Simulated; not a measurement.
# The substitutional impurity I_O in SnO2 (P4_2/mnm) at charge −1

One charge state (−1) of a substitutional impurity in SnO2 (P4_2/mnm), run in a cell of 72 host atoms with 1 O taken out and 1 I put in.

Calculated with an electronic-structure code; plane-wave PAW DFT, r2SCAN; relaxation and single points of a defect supercell at fixed charge in a uniform background.

## 1. The structure

The cell holds 72 atoms: 24 Sn, 47 O and 1 I. Its edges and angles: a = 9.516 Å, b = 9.516 Å, c = 9.602 Å, α = 90.0°, β = 90.0°, γ = 90.0°. It derives from SnO2 (space group P4_2/mnm). Nearest the centre at fractional (0.403, 0.597, 0.500): I28 at 0.00 Å, Sn25 at 2.06 Å, Sn68 at 2.07 Å, Sn62 at 2.07 Å, O45 at 2.61 Å, O71 at 2.92 Å, O65 at 2.92 Å, O30 at 2.92 Å. The cell carries charge −1.

Structure file:

```xyz
72
Lattice="9.5155 0.0000 0.0000 0.0000 9.5155 0.0000 0.0000 0.0000 9.6020" Properties=species:S:1:pos:R:3 pbc="T T T"
Sn    2.3789    2.3789    1.6003
Sn    0.0000    0.0000    0.0000
O     0.9233    3.8345    1.6003
O     3.8345    0.9233    1.6003
O     1.4556    1.4556    0.0000
O     3.3022    3.3022    0.0000
Sn    2.3789    2.3789    4.8010
Sn    0.0000    0.0000    3.2007
O     0.9233    3.8345    4.8010
O     3.8345    0.9233    4.8010
O     1.4556    1.4556    3.2007
O     3.3022    3.3022    3.2007
Sn    2.3789    2.3789    8.0017
Sn    0.0000    0.0000    6.4014
O     0.9233    3.8345    8.0017
O     3.8345    0.9233    8.0017
O     1.4556    1.4556    6.4014
O     3.3022    3.3022    6.4014
Sn    2.3789    7.1366    1.6003
Sn    0.0000    4.7578    0.0000
O     0.9233    8.5922    1.6003
O     3.8345    5.6810    1.6003
O     1.4556    6.2134    0.0000
O     3.3022    8.0599    0.0000
Sn    2.3789    7.1366    4.8010
Sn    0.0000    4.7578    3.2007
O     0.9233    8.5922    4.8010
I     3.8345    5.6810    4.8010
O     1.4556    6.2134    3.2007
O     3.3022    8.0599    3.2007
Sn    2.3789    7.1366    8.0017
Sn    0.0000    4.7578    6.4014
O     0.9233    8.5922    8.0017
O     3.8345    5.6810    8.0017
O     1.4556    6.2134    6.4014
O     3.3022    8.0599    6.4014
Sn    7.1366    2.3789    1.6003
Sn    4.7578    0.0000    0.0000
O     5.6810    3.8345    1.6003
O     8.5922    0.9233    1.6003
O     6.2134    1.4556    0.0000
O     8.0599    3.3022    0.0000
Sn    7.1366    2.3789    4.8010
Sn    4.7578    0.0000    3.2007
O     5.6810    3.8345    4.8010
O     8.5922    0.9233    4.8010
O     6.2134    1.4556    3.2007
O     8.0599    3.3022    3.2007
Sn    7.1366    2.3789    8.0017
Sn    4.7578    0.0000    6.4014
O     5.6810    3.8345    8.0017
O     8.5922    0.9233    8.0017
O     6.2134    1.4556    6.4014
O     8.0599    3.3022    6.4014
Sn    7.1366    7.1366    1.6003
Sn    4.7578    4.7578    0.0000
O     5.6810    8.5922    1.6003
O     8.5922    5.6810    1.6003
O     6.2134    6.2134    0.0000
O     8.0599    8.0599    0.0000
Sn    7.1366    7.1366    4.8010
Sn    4.7578    4.7578    3.2007
O     5.6810    8.5922    4.8010
O     8.5922    5.6810    4.8010
O     6.2134    6.2134    3.2007
O     8.0599    8.0599    3.2007
Sn    7.1366    7.1366    8.0017
Sn    4.7578    4.7578    6.4014
O     5.6810    8.5922    8.0017
O     8.5922    5.6810    8.0017
O     6.2134    6.2134    6.4014
O     8.0599    8.0599    6.4014
```

Known beforehand: the electronic dielectric constant, (4.60, 4.60, 4.91), and the static one, (13.48, 13.48, 10.42), from a response run on this crystal (DFPT, PBEsol) at that run's own cell.

The cell's shortest repeat is 9.5 Å.

## 2. Relaxation, r2SCAN

Random displacements of about 0.05 Å break the site symmetry at the start, so that the relaxation can reach a distorted minimum if there is one. Forces are taken at one point at (¼, ¼, ¼). The cell holds 1 electron more than the neutral one, with a uniform background that keeps it neutral on the whole.

qm1.relax/input.yaml

```yaml
crystal:
  lattice:
    - [4.75775154, 0.0, 0.0]
    - [0.0, 4.75775154, 0.0]
    - [0.0, 0.0, 3.20068146]
  atoms:
    - { symbol: Sn, position: [0.5, 0.5, 0.5] }
    - { symbol: Sn, position: [0.0, 0.0, 0.0] }
    - { symbol: O, position: [0.19405723, 0.80594277, 0.5] }
    - { symbol: O, position: [0.80594277, 0.19405723, 0.5] }
    - { symbol: O, position: [0.30594277, 0.30594277, 0.0] }
    - { symbol: O, position: [0.69405723, 0.69405723, 0.0] }
  supercell: [2, 2, 3]
  defects: [{ substitution: { at: 27, symbol: I } }]
total_charge: -1
basis:
  ecutwfc: 500
  xc_grid: 2
hamiltonian:
  xc: r2scan
  pseudopotentials: { kind: paw, paw: { folder: soft_1 } }
kpoints:
  mp_grid: { grid: [1, 1, 1], shift: [0.25, 0.25, 0.25] }
scf:
  occupations: { method: fixed }
  max_iter: 80
output:
  forces: true
  charged_corrections: { epsilon: [4.6, 4.6, 4.91], static_epsilon: [13.48, 13.48, 10.42] }
relax:
  f_tol: 0.02
  max_steps: 80
  random_displacement: { amplitude: 0.05, seed: 3026 }
checkpoint:
  write: "../qm1.relax.run"
  compress: false
  write_wavefunctions: true
  write_every: 100000
```

Command:

```
> dft run input.yaml --threads 4 --pin off --max-ram 15073MiB --backend cpu --events-out ev --progress --plain --runs-dir out
```

Numbers of over 12 decimals in the logs are rounded to 6 here.

Output:

```text
[... repeated set-up lines and file paths are left out, and long positions are rounded to six places ...]
Engine: dft, aarch64-unknown-linux-gnu
Pseudopotentials: kind: paw
Pseudopotential: Sn, paw, valence charge 14, recommended cutoff 500 eV (meta_gga), soft_1/Sn.paw
Pseudopotential: O, paw, valence charge 6, recommended cutoff 500 eV (meta_gga), soft_1/O.paw
Pseudopotential: I, paw, valence charge 17, recommended cutoff 500 eV (meta_gga), soft_1/I.paw
Functional definition: r2SCAN
  parameter k0 = 0.174
  parameter k1 = 0.065
  parameter a1 = 4.9479
  exchange = r2scan_x(k0 = k0, k1 = k1, a1 = a1)
  correlation = r2scan_c
Crystal: 72 atoms, lattice volume = 869.415 Å³
Basis set: ecut = 500 eV, 22119 PW (Γ), exchange–correlation on 144×144×144 points (8 copies of the dense FFT grid, shifted against one another)
Bands: 390, of which v1, the nominal top of the filled ones, is band 318 counted from 1 (317 counted from 0)
Symmetry: 1 space group operations
k-points: 1
Non-local potential: Sn, projectors of the file, l = 0: 2, l = 1: 2, l = 2: 2, l = 3: 1
Non-local potential: O, projectors of the file, l = 0: 2, l = 1: 2, l = 2: 1
Non-local potential: I, projectors of the file, l = 0: 2, l = 1: 2, l = 2: 2, l = 3: 1
PAW form: soft (Blöchl's): semilocal exchange-correlation on the pseudo side does not see the compensation charge
PAW frozen core: Sn, regenerated for the run's functional (the file was generated under x = pbe(κ = 0.804, μ = 0.219515), c = pbe(β = 0.066725))
PAW frozen core: O, regenerated for the run's functional (the file was generated under x = pbe(κ = 0.804, μ = 0.219515), c = pbe(β = 0.066725))
PAW frozen core: I, regenerated for the run's functional (the file was generated under x = pbe(κ = 0.804, μ = 0.219515), c = pbe(β = 0.066725))
PAW one-centre angular grid: Sn, 590 points (default); XC on 160 Gauss nodes
PAW one-centre angular grid: O, 302 points (default); XC on 160 Gauss nodes
PAW one-centre angular grid: I, 590 points (default); XC on 160 Gauss nodes
Initial density: superposition of atomic densities (chi_scale 0.1, normalization cell, long waves kept (reshape's long-wave potential 0.28 eV rms))
Initial wavefunctions: pseudopotential atomic-orbital guess
Functional: x = r2scan, c = r2scan; τ floored in thin density (d = 2e-4 eV/Å³)
SCF iter   1: F=—  HF=-179158.560582 eV  |F-HF|=—  |Δ(HF+E_count)|=         —  Δρ=8.01e-2  dr2=4.56e1  dr2_τ=6.28e0  ethr=3.10e-3  ⟨swp⟩=5.0  Hψ=1483  notcnv=0  defer=69
preconditioner: auto → Resta (q_TF=auto, 2.590 Å⁻¹)  ε∞=3.2  [insulator: Δε(μ)=1.423 eV  Ē_g=21.099 eV  n_scr=250 (ndim 8)  ℏωp=31.5 eV  f_vac=0.000  ε∞_Penn≈3.2]
SCF iter   2: F=—  HF=-179154.986919 eV  |F-HF|=—  |Δ(HF+E_count)|=    3.57e0  Δρ=3.94e-2  dr2=7.35e0  dr2_τ=7.50e-1  ethr=3.10e-3  ⟨swp⟩=3.0  Hψ=624  notcnv=0  defer=69
SCF iter   3: F=—  HF=-179156.518051 eV  |F-HF|=—  |Δ(HF+E_count)|=    1.53e0  Δρ=1.30e-2  dr2=1.16e0  dr2_τ=8.95e-2  ethr=1.16e-3  ⟨swp⟩=2.0  Hψ=633  notcnv=0  defer=69
SCF iter   4: F=—  HF=-179156.636132 eV  |F-HF|=—  |Δ(HF+E_count)|=   1.18e-1  Δρ=2.94e-3  dr2=4.10e-2  dr2_τ=5.94e-3  ethr=1.82e-4  ⟨swp⟩=4.0  Hψ=516  notcnv=0  defer=70
SCF iter   5: F=—  HF=-179156.648148 eV  |F-HF|=—  |Δ(HF+E_count)|=   1.20e-2  Δρ=1.09e-3  dr2=7.43e-3  dr2_τ=9.45e-4  ethr=6.45e-6  ⟨swp⟩=3.0  Hψ=686  notcnv=0  defer=70
SCF iter   6: F=—  HF=-179156.648953 eV  |F-HF|=—  |Δ(HF+E_count)|=   8.05e-4  Δρ=3.95e-4  dr2=9.10e-4  dr2_τ=1.09e-4  ethr=1.17e-6  ⟨swp⟩=2.0  Hψ=582  notcnv=0  defer=70
SCF iter   7: F=—  HF=-179156.649121 eV  |F-HF|=—  |Δ(HF+E_count)|=   1.69e-4  Δρ=8.53e-5  dr2=5.00e-5  dr2_τ=3.55e-6  ethr=1.43e-7  ⟨swp⟩=3.0  Hψ=683  notcnv=0  defer=70
SCF iter   8: F=—  HF=-179156.649140 eV  |F-HF|=—  |Δ(HF+E_count)|=   1.86e-5  Δρ=5.22e-5  dr2=1.91e-5  dr2_τ=2.08e-6  ethr=1.57e-9  ⟨swp⟩=6.0  Hψ=1511  notcnv=0
SCF iter   9: F=-179156.649136 eV  HF=-179156.649136 eV  |F-HF|=2.53e-8  |Δ(HF+E_count)|=   3.52e-6  Δρ=7.48e-6  dr2=4.06e-7  dr2_τ=3.56e-8  ethr=1.57e-9  ⟨swp⟩=5.0  Hψ=1169  notcnv=0
SCF 1 converged in 9 iterations: F = -179156.649136 eV  dr2 = 4.06e-7
  greatest PAW one-centre occupation: 1.000 electrons in one spin orbital (limit 2), on the I atom at site 27 (counted from 0), in its partial waves of l = 2
relax step   1: F+E_penalty+E_count = -179156.64913629 eV  Δ(F+E_penalty+E_count) = +0.000e0 eV  max|allowed force component| = 1.836e1 eV/Å  Δτ_max = 0.0000 Å  (9 SCF iters, dr2 threshold 1.00e-5 eV, accepted)
[... the SCF cycles and remarks between the steps are left out from here to the last step ...]
relax step   2: F+E_penalty+E_count = -179164.88114559 eV  Δ(F+E_penalty+E_count) = -8.232e0 eV  max|allowed force component| = 7.614e0 eV/Å  Δτ_max = 0.1950 Å  (6 SCF iters, dr2 threshold 1.00e-4 eV, accepted)
relax step   3: F+E_penalty+E_count = -179169.38233344 eV  Δ(F+E_penalty+E_count) = -4.501e0 eV  max|allowed force component| = 2.586e0 eV/Å  Δτ_max = 0.1981 Å  (6 SCF iters, dr2 threshold 1.00e-4 eV, accepted)
relax step   4: F+E_penalty+E_count = -179170.91027736 eV  Δ(F+E_penalty+E_count) = -1.528e0 eV  max|allowed force component| = 4.652e-1 eV/Å  Δτ_max = 0.1882 Å  (7 SCF iters, dr2 threshold 1.00e-4 eV, accepted)
relax step   5: F+E_penalty+E_count = -179171.01901411 eV  Δ(F+E_penalty+E_count) = -1.087e-1 eV  max|allowed force component| = 3.489e-1 eV/Å  Δτ_max = 0.2000 Å  (6 SCF iters, dr2 threshold 1.35e-5 eV, accepted)
relax step   6: F+E_penalty+E_count = -179171.09912291 eV  Δ(F+E_penalty+E_count) = -8.011e-2 eV  max|allowed force component| = 3.920e-1 eV/Å  Δτ_max = 0.2000 Å  (7 SCF iters, dr2 threshold 7.61e-6 eV, accepted)
relax step   7: F+E_penalty+E_count = -179171.12543587 eV  Δ(F+E_penalty+E_count) = -2.631e-2 eV  max|allowed force component| = 6.527e-1 eV/Å  Δτ_max = 0.1961 Å  (5 SCF iters, dr2 threshold 8.65e-5 eV, accepted)
relax step   8: F+E_penalty+E_count = -179171.15312505 eV  Δ(F+E_penalty+E_count) = -2.769e-2 eV  max|allowed force component| = 1.699e-1 eV/Å  Δτ_max = 0.0676 Å  (5 SCF iters, dr2 threshold 1.00e-4 eV, accepted)
relax step   9: F+E_penalty+E_count = -179171.14564785 eV  Δ(F+E_penalty+E_count) = +7.477e-3 eV  max|allowed force component| = 2.093e-1 eV/Å  Δτ_max = 0.1395 Å  (8 SCF iters, dr2 threshold 1.96e-6 eV, rejected (line search))
relax step  10: F+E_penalty+E_count = -179171.16402958 eV  Δ(F+E_penalty+E_count) = -1.090e-2 eV  max|allowed force component| = 5.970e-2 eV/Å  Δτ_max = 0.0681 Å  (9 SCF iters, accepted)
relax step  11: F+E_penalty+E_count = -179171.16567837 eV  Δ(F+E_penalty+E_count) = -1.649e-3 eV  max|allowed force component| = 2.009e-2 eV/Å  Δτ_max = 0.0189 Å  (7 SCF iters, accepted)
SCF iter   1: F=—  HF=-179171.164062 eV  |F-HF|=—  |Δ(HF+E_count)|=         —  Δρ=3.76e-4  dr2=5.44e-4  dr2_τ=6.48e-3  ethr=6.39e-7  ⟨swp⟩=5.0  Hψ=877  notcnv=0  defer=70
SCF iter   2: F=—  HF=-179171.164548 eV  |F-HF|=—  |Δ(HF+E_count)|=   4.86e-4  Δρ=1.83e-4  dr2=1.36e-4  dr2_τ=9.33e-6  ethr=8.56e-8  ⟨swp⟩=3.0  Hψ=740  notcnv=0  defer=70
SCF iter   3: F=—  HF=-179171.164585 eV  |F-HF|=—  |Δ(HF+E_count)|=   3.65e-5  Δρ=4.95e-5  dr2=1.30e-5  dr2_τ=2.21e-6  ethr=2.14e-8  ⟨swp⟩=2.0  Hψ=636  notcnv=0  defer=70
SCF iter   4: F=—  HF=-179171.165645 eV  |F-HF|=—  |Δ(HF+E_count)|=   1.06e-3  Δρ=2.61e-5  dr2=4.65e-6  dr2_τ=5.64e-7  ethr=2.05e-9  ⟨swp⟩=2.0  Hψ=632  notcnv=0  defer=70
SCF iter   5: F=—  HF=-179171.165645 eV  |F-HF|=—  |Δ(HF+E_count)|=   4.29e-7  Δρ=6.74e-6  dr2=3.27e-7  dr2_τ=3.75e-8  ethr=7.32e-10  ⟨swp⟩=3.0  Hψ=510  notcnv=0  defer=70
SCF iter   6: F=-179171.165645 eV  HF=-179171.165645 eV  |F-HF|=7.68e-9  |Δ(HF+E_count)|=   6.31e-8  Δρ=1.93e-6  dr2=2.21e-8  dr2_τ=2.76e-9  ethr=1.57e-11  ⟨swp⟩=5.0  Hψ=1315  notcnv=0
SCF 12 converged in 6 iterations: F = -179171.165645 eV  dr2 = 2.21e-8
relax step  12: F+E_penalty+E_count = -179171.16564478 eV  Δ(F+E_penalty+E_count) = +3.359e-5 eV  max|allowed force component| = 1.563e-2 eV/Å  Δτ_max = 0.0041 Å  (6 SCF iters, accepted)
NSCF: frozen V_eff on 1 k-points
the band table was solved once a step of the walk had ended and its energy, with any forces and stress, was formed, with the checks that follow a solve (1666 applications of the Hamiltonian). They found nothing against the state; [...]
iter 1 solved again at ethr=3.44e-12 eV; its pass at ethr=3.10e-3 eV (dr2=2.19e-8 eV) is discarded
SCF iter   1: F=—  HF=-179171.165645 eV  |F-HF|=—  |Δ(HF+E_count)|=         —  Δρ=1.93e-6  dr2=2.21e-8  dr2_τ=2.76e-9  ethr=3.44e-12  ⟨swp⟩=3.0  Hψ=1397  notcnv=0
SCF iter   2: F=-179171.165645 eV  HF=-179171.165645 eV  |F-HF|=5.06e-9  |Δ(HF+E_count)|=   9.55e-9  Δρ=9.88e-7  dr2=5.84e-9  dr2_τ=5.20e-10  ethr=3.44e-12  ⟨swp⟩=4.0  Hψ=858  notcnv=0
SCF 13 converged in 2 iterations: F = -179171.165645 eV  dr2 = 5.84e-9
NSCF: frozen V_eff on 1 k-points
the band table was solved once a step of the walk had ended and its energy, with any forces and stress, was formed, with the checks that follow a solve (1229 applications of the Hamiltonian). They found nothing against the state; [...]
SCF converged after 2 iterations
Free energy (F): -179171.165645 eV
Harris-Foulkes:  -179171.165645 eV  (|F-HF|=5.06e-9)
Internal energy: -179171.165645 eV  (E = F + TS)
E sigma→0 (E₀):  -179171.165645 eV
Fermi energy:    12.260288 eV
--- Per-component energies (eV) ---
  E_band       = -1970.805124
  E_kinetic    = 12306.605837
  E_local      = -39022.588267  (includes V_loc(G=0)·N_el)
  E_nonlocal   = 6050.110221
  E_hartree    = 17933.419219
  E_xc         = -6215.837170
  E_vxc        = -6970.664353  (∫ρ·V_xc dr)
  E_paw        = -118157.993945  (= ΣΔE_a)
  E_vpaw       = -10636.559356  (= ΣTr[D̂ρ^β])
  E_aug_tail   = 0.014304  (compensation charges beyond the density's cutoff)
  E_vtau       = 435.438208  (kinetic-family band-sum trace: ∫τ·v_τ [+ j·A + Jᵃ·Aᵃ] dr)
  E_ewald      = -52081.115410
  E_core_change = 16.219566  (= ΣΔE_core)
  E_smearing   = -0.000000  (= −TS)
  E_closure    = 0.000000  (closes the sum)
  E_deformation_potential = -18.074369  (in the stress; not in F)
  Σ components = -179171.165645   (vs F -179171.165645, Δ=0.00e0)
--- Forces (eV/Å), atoms counted from 1 ---
  atom   1  Sn    -0.00158838    -0.00143941     0.00012819
  atom   2  Sn    -0.00002638     0.00109448    -0.00098182
  [... 22 atoms left out ...]
  atom  25  Sn     0.00023232    -0.00049055     0.00087075
  [... 2 atoms left out ...]
  atom  28  I      0.00024299     0.00096131    -0.00037525
  atom  29  O     -0.00139281     0.00106392    -0.00271410
  [... 5 atoms left out ...]
  atom  35  O     -0.00307852    -0.00062599    -0.01150589
  atom  36  O      0.00061699     0.00233904    -0.00807130
  [... 8 atoms left out ...]
  atom  45  O      0.00107711     0.00115826     0.00631546
  [... 16 atoms left out ...]
  atom  62  Sn     0.00156269    -0.00311914    -0.00112958
  [... 2 atoms left out ...]
  atom  65  O     -0.00049768    -0.00297755     0.00030491
  [... 2 atoms left out ...]
  atom  68  Sn    -0.00061178    -0.00100721    -0.00394310
  [... 2 atoms left out ...]
  atom  71  O     -0.00321028    -0.00436557    -0.00333266
  [... 1 atom left out ...]
  max |Σ_I F_I| component: 5.11e-4 eV/Å
--- Charged-cell corrections in eV (Makov–Payne, q = -1.000 e, ε = [13.480, 13.480, 10.420]) ---
  F (periodic)     = -179171.165645  (uncorrected; the corrections below are reported, never added to it)
  E_corr1          = +0.171879  (monopole, q²α_M/2ε̄L, of the cell on which ε is isotropic)
  F Makov-Payne    = -179170.993765  (F + E_corr1; no measured alignment; for a localised charge, not one spread in a band: unchecked)
  no potential alignment in this run, which stands beside a crystal: run the host's input off dft write-host-input, and read the two finished runs by dft place-levels (neither reads a slab, a wire or a sheet, whose cell leaves a vacuum)
--- Band table (eV) ---
  k-point 0: bands = ["-35.7350", "-35.7222", "-35.6306", "-35.5438", [... 382 left out ...] "21.1773", "21.2105", "21.2506", "21.3088"]
--- Relaxed structure (12 steps of the walk, 11 accepted, 0 SCFs on fresh bases) ---
  F+E_penalty+E_count = -179171.16564478 eV   max|allowed force component| = 1.563e-2 eV/Å
  atoms:
    - { symbol: Sn, position: [0.251891, 0.247914, 0.165782] }
    - { symbol: Sn, position: [0.005683, -0.004317, 0.000117] }
    [... 22 atoms left out ...]
    - { symbol: Sn, position: [0.233504, 0.807349, 0.500792] }
    [... 2 atoms left out ...]
    - { symbol: I, position: [0.347773, 0.567844, 0.499835] }
    - { symbol: O, position: [0.135779, 0.674302, 0.333527] }
    [... 5 atoms left out ...]
    - { symbol: O, position: [0.136091, 0.674376, 0.666548] }
    - { symbol: O, position: [0.345554, 0.857948, 0.673040] }
    [... 8 atoms left out ...]
    - { symbol: O, position: [0.609419, 0.402439, 0.500120] }
    [... 16 atoms left out ...]
    - { symbol: Sn, position: [0.528374, 0.477996, 0.315962] }
    [... 2 atoms left out ...]
    - { symbol: O, position: [0.656232, 0.649210, 0.331569] }
    [... 2 atoms left out ...]
    - { symbol: Sn, position: [0.527948, 0.477964, 0.684002] }
    [... 2 atoms left out ...]
    - { symbol: O, position: [0.655747, 0.649334, 0.668037] }
    [... 1 atom left out ...]
```

It took 6.3 min on 4 threads of Arm Neoverse V1, shared host; peak memory 2.8 GiB; 24 min of CPU time.

Step by step:

| step | energy less that of the first step (eV) | largest force component (eV/Å) |
| --- | --- | --- |
| 1 | 0.0000 | 18.3595 |
| 2 | -8.2320 | 7.6141 |
| 3 | -12.7332 | 2.5857 |
| 4 | -14.2611 | 0.4652 |
| 5 | -14.3699 | 0.3489 |
| 6 | -14.4500 | 0.3920 |
| 7 | -14.4763 | 0.6527 |
| 8 | -14.5040 | 0.1699 |
| 9 | -14.4965 | 0.2093 |
| 10 | -14.5149 | 0.0597 |
| 11 | -14.5165 | 0.0201 |
| 12 | -14.5165 | 0.0156 |

Relaxation step 9 was tried and not accepted.

The atoms that moved most (Å, from the sites as typed, ahead of the random displacement, the mean shift of all atoms taken out):

| atom | dx | dy | dz | length |
| --- | --- | --- | --- | --- |
| I28 | -0.527 | -0.281 | -0.003 | 0.597 |
| Sn25 | -0.158 | 0.543 | 0.006 | 0.565 |
| Sn62 | 0.269 | -0.212 | -0.168 | 0.382 |
| Sn68 | 0.265 | -0.213 | 0.165 | 0.377 |
| O27 | -0.210 | 0.209 | 0.000 | 0.296 |
| O12 | 0.172 | -0.205 | -0.035 | 0.270 |
| O18 | 0.172 | -0.204 | 0.039 | 0.269 |
| O29 | -0.165 | 0.200 | 0.000 | 0.259 |

The largest force component ends at 0.0156 eV/Å, within the tolerance of 0.02 eV/Å. The energy fell by 14.52 eV, counted from the randomly displaced start.

Neighbours of I28 at the end:

| atom | distance (Å) |
| --- | --- |
| Sn25 | 2.525 |
| Sn68 | 2.607 |
| Sn62 | 2.608 |
| O29 | 2.765 |
| O35 | 2.765 |
| O12 | 2.828 |
| O18 | 2.833 |
| O9 | 2.927 |
| O45 | 2.945 |

(Continued in part 2 of 2.)

[Logs are printed without paths, hosts, clocks, repeated set-up lines and the standing remarks that a program may print on its own settings, such as how far it seeks lower states.]

[Hosts, paths, dates, database ids (printed as entryN), source tags and the programs' standing remarks are cut or masked in the printed files.]

[A defect's name tells the site on which it was built; relaxed atoms can leave that site.]

[For some hosts the program warned that the k-mesh of the response run may be too coarse for force constants and the static dielectric constant; such warnings are not shown here.]
